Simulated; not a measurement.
# Bands by layer and vacuum level of bilayer T-CdBr2, part 2 of 4

Aim: the bands that angle-resolved photoemission would see on bilayer T-CdBr2, and the vacuum level. Spin–orbit coupling is left out of the bands unless a step names it.

DFT, LDA, plane-wave PAW, default files, scalar-relativistic.

So far, gap on the k-mesh (eV): step 2 (the crystal that the slab is cut from) 2.53.

## 3. Relaxing the atoms

System of this step: CdBr2. The cell holds 6 atoms: 4 Br and 2 Cd. Cell: a = 3.985 Å, b = 3.985 Å, c = 24.421 Å, α = 90.0°, β = 90.0°, γ = 120.0°. It derives from CdBr2. How the cell was made: sheets cut from a layered crystal; 2 sheets. Regions: L1, 1 atom (1 Br); L2, 1 atom (1 Cd); L3, 1 atom (1 Br); rest, 3 atoms (2 Br and 1 Cd). Vacuum lies along c.

Levels and vacuum steps follow bond lengths, so the atoms are relaxed first. A dispersion term is on, which sets the spacing of the sheets. Its parameters are those fitted for PBE, a rough choice beside LDA, which binds strongly by itself.

File input.yaml:

```yaml
crystal:
  lattice:
    - [3.985, 0.0, 0.0]
    - [-1.9925, 3.451111234, 0.0]
    - [0.0, 0.0, 24.42075]
  atoms:
    - { symbol: Br, position: [0.333333333, 0.666666667, 0.692884125] }
    - { symbol: Cd, position: [0.666666667, 0.333333333, 0.628589417] }
    - { symbol: Br, position: [0.0, 0.0, 0.564294708] }
    - { symbol: Br, position: [0.666666667, 0.333333333, 0.435705292] }
    - { symbol: Cd, position: [0.333333333, 0.666666667, 0.371410583] }
    - { symbol: Br, position: [0.0, 0.0, 0.307115875] }
kpoints:
  mp_grid: { grid: [6, 6, 1] }
scf:
  occupations: { method: fermi_dirac, width: 0.02 }
  n_extra_bands: 8
hamiltonian:
  xc: lda
  pseudopotentials: { kind: paw }
  dispersion: d3bj
output:
  forces: true
  write_potential: true
  volumetric_format: []
relax:
  f_tol: 0.03
  max_steps: 45
  cell: { fix: [c, alpha, beta] }
```

Command:

```bash
$ dft run input.yaml --threads 4 --pin off --max-ram 12288MiB --backend cpu --events-out ev --progress --plain --runs-dir out
```

Numbers of over 12 decimals in the logs are rounded to 6 here.

What it wrote:

```text
Warning: the engine holds no damping parameters fitted to this dispersion correction and functional, so the run takes those fitted to pbe (hamiltonian.dispersion, under Limitations)
[...]
Crystal: 6 atoms, lattice volume = 335.851 Å³
Basis set: ecut = 420 eV, 6609 PW (Γ)
Bands: 42, of which v1, the nominal top of the filled ones, is band 34 counted from 1 (33 counted from 0)
Symmetry: 6 space group operations
[...]
k-points: 7 of 36 (time reversal used)
[...]
SCF iter   1: F=—  HF=-27017.423387 eV  |F-HF|=—  |Δ(HF+E_count)|=         —  Δρ=4.66e-3  dr2=5.35e-2  ethr=1.77e-3  ⟨swp⟩=14.0  Hψ=1757  notcnv=0  defer=1
[...]
SCF iter   7: F=-27017.410099 eV  HF=-27017.410099 eV  |F-HF|=4.26e-9  |Δ(HF+E_count)|=   5.77e-8  Δρ=3.85e-6  dr2=5.65e-8  ethr=1.47e-10  ⟨swp⟩=8.9  Hψ=2268  notcnv=0
SCF 1 converged in 7 iterations: F = -27017.410099 eV  dr2 = 5.65e-8
[...]
relax step   1: F+E_penalty+E_count = -27017.41009881 eV  Δ(F+E_penalty+E_count) = +0.000e0 eV  max|allowed force component| = 4.450e-1 eV/Å  Δτ_max = 0.0000 Å  P = -1.942 GPa  Ω = 335.851 Å³  fix = [c, alpha, beta]  reactions: c -1.659 GPa  (7 SCF iters, dr2 threshold 1.00e-7 eV, accepted)
Crystal: 6 atoms, lattice volume = 315.286 Å³
Basis set: ecut = 420 eV, 6237 PW (Γ)
[...]
iter 1 solved again at ethr=7.37e-5 eV; its pass at ethr=3.10e-3 eV (dr2=5.01e-2 eV) is discarded
[...]
SCF iter   6: F=-27017.600261 eV  HF=-27017.600261 eV  |F-HF|=1.29e-8  |Δ(HF+E_count)|=   3.63e-7  Δρ=8.81e-6  dr2=1.94e-7  ethr=8.82e-10  ⟨swp⟩=11.0  Hψ=2384  notcnv=0
SCF 2 converged in 6 iterations: F = -27017.600261 eV  dr2 = 1.94e-7
relax step   2: F+E_penalty+E_count = -27017.60026098 eV  Δ(F+E_penalty+E_count) = -1.902e-1 eV  max|allowed force component| = 2.820e-1 eV/Å  Δτ_max = 0.1918 Å  P = +0.305 GPa  Ω = 315.286 Å³  energy of the carried Pulay correction = +1.900e-3 eV  fix = [c, alpha, beta]  reactions: c +0.457 GPa  (6 SCF iters, dr2 threshold 6.00e-7 eV, accepted)
Crystal: 6 atoms, lattice volume = 308.413 Å³
Basis set: ecut = 420 eV, 6009 PW (Γ)
[...]
SCF iter   7: F=-27017.597365 eV  HF=-27017.597365 eV  |F-HF|=5.11e-8  |Δ(HF+E_count)|=   7.83e-8  Δρ=2.82e-6  dr2=7.33e-8  ethr=8.82e-10  ⟨swp⟩=10.9  Hψ=2262  notcnv=0
SCF 3 converged in 7 iterations: F = -27017.597365 eV  dr2 = 7.33e-8
relax step   3: F+E_penalty+E_count = -27017.59736518 eV  Δ(F+E_penalty+E_count) = +2.896e-3 eV  max|allowed force component| = 3.689e-1 eV/Å  Δτ_max = 0.1913 Å  P = -0.035 GPa  Ω = 308.413 Å³  energy of the carried Pulay correction = +2.562e-3 eV  fix = [c, alpha, beta]  (7 SCF iters, dr2 threshold 6.00e-7 eV, rejected (line search))
[...]
relax step   4: F+E_penalty+E_count = -27017.62416157 eV  Δ(F+E_penalty+E_count) = -2.390e-2 eV  max|allowed force component| = 2.985e-2 eV/Å  Δτ_max = 0.0549 Å  P = -0.159 GPa  Ω = 312.773 Å³  energy of the carried Pulay correction = +2.140e-3 eV  fix = [c, alpha, beta]  reactions: c -0.223 GPa  (9 SCF iters, accepted)
[...]
relax step   5: F+E_penalty+E_count = -27017.62684250 eV  Δ(F+E_penalty+E_count) = -2.681e-3 eV  max|allowed force component| = 5.550e-3 eV/Å  Δτ_max = 0.0373 Å  P = -0.024 GPa  Ω = 312.344 Å³  energy of the carried Pulay correction = +2.182e-3 eV  fix = [c, alpha, beta]  reactions: c -0.049 GPa  (6 SCF iters, dr2 threshold 4.04e-8 eV, accepted)
[...]
SCF iter   6: F=-27017.624504 eV  HF=-27017.624504 eV  |F-HF|=2.55e-11  |Δ(HF+E_count)|=  3.64e-12  Δρ=8.37e-8  dr2=1.82e-11  ethr=1.00e-12  ⟨swp⟩=7.0  Hψ=1423  notcnv=0
SCF 6 converged in 6 iterations: F = -27017.624504 eV  dr2 = 1.82e-11
relax step   6: F+E_penalty+E_count = -27017.62450370 eV  Δ(F+E_penalty+E_count) = +2.339e-3 eV  max|allowed force component| = 5.505e-3 eV/Å  Δτ_max = 0.0000 Å  P = -0.023 GPa  Ω = 312.344 Å³  fix = [c, alpha, beta]  reactions: c -0.047 GPa  stress off target by 1.11e-2 GPa on what of the cell is left free  SCF on the basis re-selected at this cell (its energy is not comparable with the rows above)  (6 SCF iters)
basis re-selected at this cell: Δ(F+E_penalty+E_count) = +2.339e-3 eV, ΔP = +0.001 GPa vs the last step (what re-selecting the basis moved, of the pressure what is left beyond the Pulay correction that the steps carried, after the strain that the cell walked since its last selection, with what the two solves' SCF thresholds leave and, on support functions, any second-order correction that the steps lacked; it is no m [...]
WARN: The output density's exchange-correlation potential varies sharply where the density is thin. Do not read a vacuum level from v_tot or v_xc, or from such a field of the output density. On a cell that repeats whose density bears no net charge and no dipole along the vacuum's axis use v_es (v_loc + v_h of the components); under efield.dipole_correction with no amplitude use v_es + v_field, which holds any externa [...]
SCF converged after 6 iterations
Free energy (F): -27017.624504 eV
[...]
Internal energy: -27017.624504 eV  (E = F + TS)
E sigma→0 (E₀):  -27017.624504 eV
Fermi energy:    0.615227 eV
[...]
--- Forces (eV/Å), atoms counted from 1 ---
  atom   1  Br     0.00000000    -0.00000000    -0.00522771
  atom   2  Cd    -0.00000000     0.00000000    -0.00358807
  atom   3  Br    -0.00000000     0.00000000    -0.00293854
  atom   4  Br     0.00000000     0.00000000     0.00301125
  atom   5  Cd     0.00000000     0.00000000     0.00322629
  atom   6  Br     0.00000000    -0.00000000     0.00550305
  max |Σ_I F_I| component: 1.37e-5 eV/Å
--- Stress (GPa, compression-positive) ---
       -0.011092       0.000000       0.000000
        0.000000      -0.011092       0.000000
        0.000000       0.000000      -0.047097
  P = ⅓ Tr σ = -0.0231 GPa (-0.231 kbar)
--- Band table (eV; the first three rows and the last of 7) ---
  k-point 0: bands = [... 30 lower, -1.0191, -1.0191, -0.8987, -0.8987, 2.1077, 2.9504, 4.2242, 4.2340, ... 4 higher]
  k-point 1: bands = [... 30 lower, -1.6997, -1.2015, -1.1108, -0.9375, 3.0471, 3.3835, 5.1034, 5.1700, ... 4 higher]
  k-point 2: bands = [... 30 lower, -1.7220, -1.2519, -1.1957, -1.0057, 2.9882, 3.2928, 4.8768, 5.2132, ... 4 higher]
  k-point 6: bands = [... 30 lower, -1.9027, -1.6048, -1.5823, -1.2732, 3.4358, 3.4919, 5.9685, 6.2086, ... 4 higher]
--- Relaxed structure (5 steps of the walk, 4 accepted, 1 SCFs on fresh bases) ---
  F+E_penalty+E_count = -27017.62450370 eV   max|allowed force component| = 5.505e-3 eV/Å   (the final SCF, on the basis selected at the relaxed cell)
  cell:  # Å, volume = 312.3438 Å³
    - [3.843011, -1.050929598791801e-17, 0]
    - [-1.921506, 3.328145, 0]
    - [0, 0, 24.42075]
  atoms:
    - { symbol: Br, position: [0.333333, 0.666667, 0.685023] }
    - { symbol: Cd, position: [0.666667, 0.333333, 0.620877] }
    - { symbol: Br, position: [0, 0, 0.556924] }
    - { symbol: Br, position: [0.666667, 0.333333, 0.443039] }
    - { symbol: Cd, position: [0.333333, 0.666667, 0.379150] }
    - { symbol: Br, position: [0, 0, 0.314987] }
```

It took 12 s on 4 threads of Arm Neoverse V1, shared host; peak memory 0.55 GiB; 46 s of CPU time.

The steps of the relaxation:

```csv
step,energy less that of the first step (eV),largest force component (eV/Å),pressure (GPa),volume (Å³)
1,0.0000,0.4450,-1.94,335.85
2,-0.1902,0.2820,0.31,315.29
3,-0.1873,0.3689,-0.04,308.41
4,-0.2141,0.0299,-0.16,312.77
5,-0.2167,0.0056,-0.02,312.34
6*,-0.2144,0.0055,-0.02,312.34
```

Relaxation steps marked * repeat the geometry before them on a plane-wave basis chosen anew for their cell, so energy and pressure can jump there. Relaxation step 3 was tried and not accepted.

The run keeps the 6 symmetry operations that it works with, so distortions that break them were not tested.

```csv
cell as run,before,after,change
a (Å),3.985,3.843,-3.6 %
b (Å),3.985,3.843,-3.6 %
```

The atoms that moved most (Å, along periodic axes as changes of fractional coordinates times the final cell, across vacuum about the mean position):

```csv
atom,dx,dy,dz,length
Br6,0.000,0.000,0.192,0.192
Br1,0.000,0.000,-0.192,0.192
Cd5,0.000,0.000,0.189,0.189
Cd2,0.000,0.000,-0.188,0.188
Br3,0.000,0.000,-0.180,0.180
Br4,0.000,0.000,0.179,0.179
```

Final coordinates:

```xyz
6
Lattice="3.8430 0.0000 0.0000 -1.9215 3.3281 0.0000 0.0000 0.0000 24.4208" Properties=species:S:1:pos:R:3
Br    0.0000    2.2188   16.7288
Cd    1.9215    1.1094   15.1623
Br    0.0000    0.0000   13.6005
Br    1.9215    1.1094   10.8193
Cd    0.0000    2.2188    9.2591
Br    0.0000    0.0000    7.6922
```

Numbers from this step:

```
free energy                                                         : -27017.6245 eV
Fermi energy                                                        : 0.6152 eV
symmetry operations                                                 : 6
pressure                                                            : -0.02309 GPa
gap on the k-mesh                                                   : 3.006 eV
ionisation potential, upper face                                    : 7.121 eV
upper vacuum level less the lowest empty level (Kohn–Sham affinity) : 4.114 eV
ionisation potential, lower face                                    : 7.121 eV
```

The relaxation ends with a largest force component of 0.0055 eV/Å.

## 4. Layer-resolved bands, DOS and potential

This is the main run. States are solved along the surface zone's path and weighed by where they lie along the normal, since photoemission sees the top layers.

File input.yaml:

```yaml
crystal:
  lattice:
    - [3.8430110155, 0.0, 0.0]
    - [-1.9215055077, 3.3281451664, 0.0]
    - [0.0, 0.0, 24.42075]
  atoms:
    - { symbol: Br, position: [0.3333333333, 0.6666666667, 0.6850230705] }
    - { symbol: Cd, position: [0.6666666667, 0.3333333333, 0.6208770774] }
    - { symbol: Br, position: [0.0, 0.0, 0.5569242218] }
    - { symbol: Br, position: [0.6666666667, 0.3333333333, 0.4430390501] }
    - { symbol: Cd, position: [0.3333333333, 0.6666666667, 0.3791496924] }
    - { symbol: Br, position: [0.0, 0.0, 0.3149868878] }
kpoints:
  mp_grid: { grid: [12, 12, 1] }
scf:
  occupations: { method: fermi_dirac, width: 0.02 }
  n_extra_bands: 10
hamiltonian:
  xc: lda
  pseudopotentials: { kind: paw }
output:
  forces: true
  write_potential: true
  volumetric_format: []
  efg: { contact_densities: true }
  dos:
    projected: true
    de: 0.05
    e_range: [-30, 12]
    method: { smearing: { sigma: 0.12, scheme: gaussian } }
  eigenstates:
    kpoints:
      - [0.33333333, 0.33333333, 0.0]
      - [0.31666667, 0.31666667, 0.0]
      - [0.3, 0.3, 0.0]
      - [0.28333333, 0.28333333, 0.0]
      - [0.26666667, 0.26666667, 0.0]
      - [0.25, 0.25, 0.0]
      # [... 40 more points ...]
      - [0.36666667, 0.26666667, 0.0]
      - [0.35, 0.3, 0.0]
    e_range: [-8.0, 6.0]
    unfold:
      supercell_matrix: [[1, 0, 0], [0, 1, 0], [0, 0, 1]]
      layers:
        axis: 3
        edges: [0.151192, 0.411094, 0.411194, 0.5888, 0.5889, 0.848818]
```

What it wrote:

```text
[...]
Crystal: 6 atoms, lattice volume = 312.344 Å³
Basis set: ecut = 420 eV, 6093 PW (Γ)
Bands: 44, of which v1, the nominal top of the filled ones, is band 34 counted from 1 (33 counted from 0)
Symmetry: 6 space group operations
[...]
k-points: 19 of 144 (time reversal used)
[...]
SCF iter   1: F=—  HF=-27016.017401 eV  |F-HF|=—  |Δ(HF+E_count)|=         —  Δρ=4.78e-3  dr2=4.74e-2  ethr=1.77e-3  ⟨swp⟩=12.1  Hψ=4746  notcnv=0  defer=3
[...]
SCF iter   7: F=-27016.006109 eV  HF=-27016.006109 eV  |F-HF|=4.07e-10  |Δ(HF+E_count)|=   8.09e-8  Δρ=4.30e-6  dr2=5.97e-8  ethr=1.47e-10  ⟨swp⟩=19.0  Hψ=7551  notcnv=0
SCF 1 converged in 7 iterations: F = -27016.006109 eV  dr2 = 5.97e-8
[...]
NSCF: frozen V_eff on 48 k-points
[...]
SCF converged after 7 iterations
Free energy (F): -27016.006109 eV
[...]
Internal energy: -27016.006109 eV  (E = F + TS)
E sigma→0 (E₀):  -27016.006109 eV
Fermi energy:    0.622698 eV
[...]
--- Forces (eV/Å), atoms counted from 1 ---
  atom   1  Br    -0.00000000     0.00000000     0.08098559
  atom   2  Cd    -0.00000000     0.00000000     0.05090107
  atom   3  Br     0.00000000    -0.00000000     0.01645077
  atom   4  Br     0.00000000    -0.00000000    -0.01406373
  atom   5  Cd     0.00000000    -0.00000000    -0.05350823
  atom   6  Br     0.00000000     0.00000000    -0.08077190
  max |Σ_I F_I| component: 6.44e-6 eV/Å
[...]
atom   1  Br V_zz =    -2.800757   η = 0.0000   by run symmetry: allowed
            electrostatic potential = -4901.823037 V   contact ρ = 291868.902438 e/Å³
  atom   2  Cd V_zz =    +0.043476   η = 0.0000   by run symmetry: allowed
            electrostatic potential = -7696.936328 V   contact ρ = 1031697.957572 e/Å³
  atom   3  Br V_zz =    -2.876183   η = 0.0000   by run symmetry: allowed
            electrostatic potential = -4901.782853 V   contact ρ = 291869.993406 e/Å³
  atom   4  Br V_zz =    -2.785933   η = 0.0000   by run symmetry: allowed
            electrostatic potential = -4901.797681 V   contact ρ = 291869.946296 e/Å³
  atom   5  Cd V_zz =    +0.015679   η = 0.0000   by run symmetry: allowed
            electrostatic potential = -7696.951166 V   contact ρ = 1031697.954063 e/Å³
  atom   6  Br V_zz =    -2.701004   η = 0.0000   by run symmetry: allowed
            electrostatic potential = -4901.834304 V   contact ρ = 291868.899113 e/Å³
--- Band table (eV; the first three rows and the last of 19) ---
  k-point 0: bands = [... 30 lower, -1.0199, -1.0199, -0.8995, -0.8995, 2.1073, 2.9500, 4.2238, 4.2336, ... 6 higher]
  k-point 1: bands = [... 30 lower, -1.2119, -1.1438, -1.0469, -0.9106, 2.4250, 3.1187, 4.5303, 4.5689, ... 6 higher]
  k-point 2: bands = [... 30 lower, -1.7005, -1.2023, -1.1116, -0.9383, 3.0466, 3.3831, 5.1031, 5.1696, ... 6 higher]
  k-point 18: bands = [... 30 lower, -1.9033, -1.6055, -1.5830, -1.2739, 3.4354, 3.4914, 5.9681, 6.2081, ... 6 higher]
```

The job ended after 25 s (4 threads; peak memory 0.82 GiB).

This step gave:

```
free energy                                                         : -27016.0061 eV
Fermi energy                                                        : 0.6227 eV
gap on the k-mesh                                                   : 3.007 eV
share of occupied states in no projected shell                      : 0.0085 of the occupied states in the window
ionisation potential, upper face                                    : 7.122 eV
upper vacuum level less the lowest empty level (Kohn–Sham affinity) : 4.115 eV
ionisation potential, lower face                                    : 7.122 eV
```

A(k,E), total over k along the path and E. Zero: valence-band maximum.

Ten even steps from '_' (0.04 eV⁻¹) to '@' (6.54 eV⁻¹), each cell a mean:
```
________________::--..______..------------::::::--::..______
__________________..----::::--..______............__________
__________....________..::..________________________________
------------------::..______..::------::..________..::------
__________________::..........::..____..::----------..______
____________________..::..::..________________..____________
____________________________________________________________
____________________________________________________________
____________________________________________________________
____________________________________________________________
________________......::--::::............__________________
::----------==++**##@@@@@@@@@@##**++++++++++++++++++==----::
++++======++******##%%%%%%%%@@@@##++==------------====++++++
....::--======++##**--::::::--++********++==------::........
::--====--==++++--..............::--------==++++******==--::
%%##**++====--..__________________..----......__....::==**%%
--------::..________..........________::----::::::----====--
::::::::::----------::::::::::----------::::--------::::::::
::::::::......________......________....::::----------::::::
____________________________________________________________
____________________________________________________________
____________________________________________________________
```
Columns: k along the path (Å⁻¹) from 0 to 2.58; rows upwards: E (eV) from -6.18 to 6.24.

A(k,E), top over k along the path and E. Zero: valence-band maximum.

Values in eV⁻¹, 12 rows by 16 columns, each cell a mean:
```
0.07 0.07 0.08 0.12 0.29 0.46 0.22 0.36 0.51 0.50 0.51 0.53 0.54 0.43 0.11 0.07
0.50 0.47 0.48 0.50 0.37 0.20 0.36 0.25 0.25 0.37 0.22 0.09 0.08 0.09 0.29 0.49
0.14 0.16 0.15 0.12 0.26 0.46 0.40 0.46 0.39 0.27 0.42 0.54 0.54 0.53 0.34 0.14
0.02 0.02 0.02 0.03 0.03 0.08 0.23 0.14 0.04 0.03 0.04 0.05 0.07 0.05 0.03 0.02
0.02 0.03 0.03 0.03 0.03 0.04 0.05 0.05 0.04 0.03 0.03 0.03 0.03 0.03 0.03 0.02
0.06 0.08 0.10 0.12 0.14 0.23 0.36 0.29 0.20 0.16 0.14 0.13 0.12 0.10 0.08 0.06
0.86 0.80 0.82 1.02 1.24 1.67 1.78 1.77 1.42 1.00 0.94 0.95 0.95 0.96 0.90 0.87
0.39 0.75 0.91 1.05 1.17 0.68 0.42 0.50 0.95 1.19 1.01 0.94 0.95 0.90 0.63 0.38
1.37 1.05 0.88 0.54 0.16 0.10 0.10 0.10 0.12 0.36 0.58 0.39 0.27 0.38 0.88 1.37
0.57 0.59 0.56 0.54 0.54 0.53 0.52 0.52 0.53 0.54 0.58 0.77 0.84 0.83 0.74 0.58
0.14 0.14 0.11 0.07 0.06 0.06 0.06 0.06 0.06 0.07 0.10 0.18 0.23 0.22 0.17 0.14
0.02 0.02 0.02 0.02 0.02 0.01 0.01 0.01 0.02 0.02 0.02 0.02 0.02 0.02 0.02 0.02
```
Columns: k along the path (Å⁻¹) from 0 to 2.58; rows upwards: E (eV) from -6.18 to 6.24.

A(k,E), middle over k along the path and E. Zero: valence-band maximum.

Values in eV⁻¹, 12 rows by 16 columns, each cell a mean:
```
0.05 0.06 0.06 0.09 0.32 0.63 0.29 0.50 0.62 0.48 0.51 0.55 0.56 0.44 0.09 0.05
0.42 0.41 0.44 0.48 0.36 0.21 0.53 0.33 0.23 0.35 0.22 0.10 0.08 0.09 0.26 0.41
0.13 0.15 0.13 0.11 0.26 0.44 0.33 0.41 0.39 0.26 0.38 0.49 0.50 0.48 0.31 0.14
0.02 0.03 0.03 0.03 0.04 0.09 0.25 0.16 0.05 0.03 0.04 0.05 0.06 0.05 0.03 0.03
0.03 0.03 0.03 0.04 0.05 0.06 0.07 0.06 0.05 0.04 0.04 0.04 0.04 0.04 0.03 0.03
0.09 0.10 0.14 0.18 0.22 0.34 0.53 0.44 0.32 0.26 0.22 0.19 0.18 0.14 0.10 0.09
1.10 1.05 1.16 1.46 1.82 2.46 2.79 2.69 2.08 1.44 1.28 1.26 1.25 1.26 1.16 1.11
0.46 0.87 1.08 1.20 1.51 1.01 0.55 0.73 1.33 1.48 1.31 1.23 1.26 1.11 0.72 0.45
1.72 1.34 1.19 0.90 0.30 0.12 0.11 0.11 0.18 0.61 0.79 0.52 0.37 0.56 1.21 1.72
0.74 0.76 0.66 0.60 0.57 0.52 0.50 0.51 0.55 0.59 0.67 0.92 0.98 0.99 0.89 0.75
0.17 0.17 0.13 0.08 0.07 0.07 0.08 0.07 0.07 0.08 0.12 0.23 0.30 0.27 0.20 0.17
0.03 0.03 0.02 0.02 0.02 0.02 0.02 0.02 0.02 0.02 0.02 0.03 0.03 0.03 0.03 0.03
```
Columns: k along the path (Å⁻¹) from 0 to 2.58; rows upwards: E (eV) from -6.18 to 6.24.

(Continued in part 3 of 4.)

[Logs are printed without paths, hosts, clocks, repeated set-up lines and the standing remarks that a program may print on its own settings, such as how far it seeks lower states.]

[Hosts, paths, dates, database ids (printed as entryN), source tags and the programs' standing remarks are cut or masked in the printed files.]

[Maps of the electrostatic potential energy from the program leave out the sawtooth potential of an applied field or a dipole correction, so their vacuum need not be flat; work functions include it.]
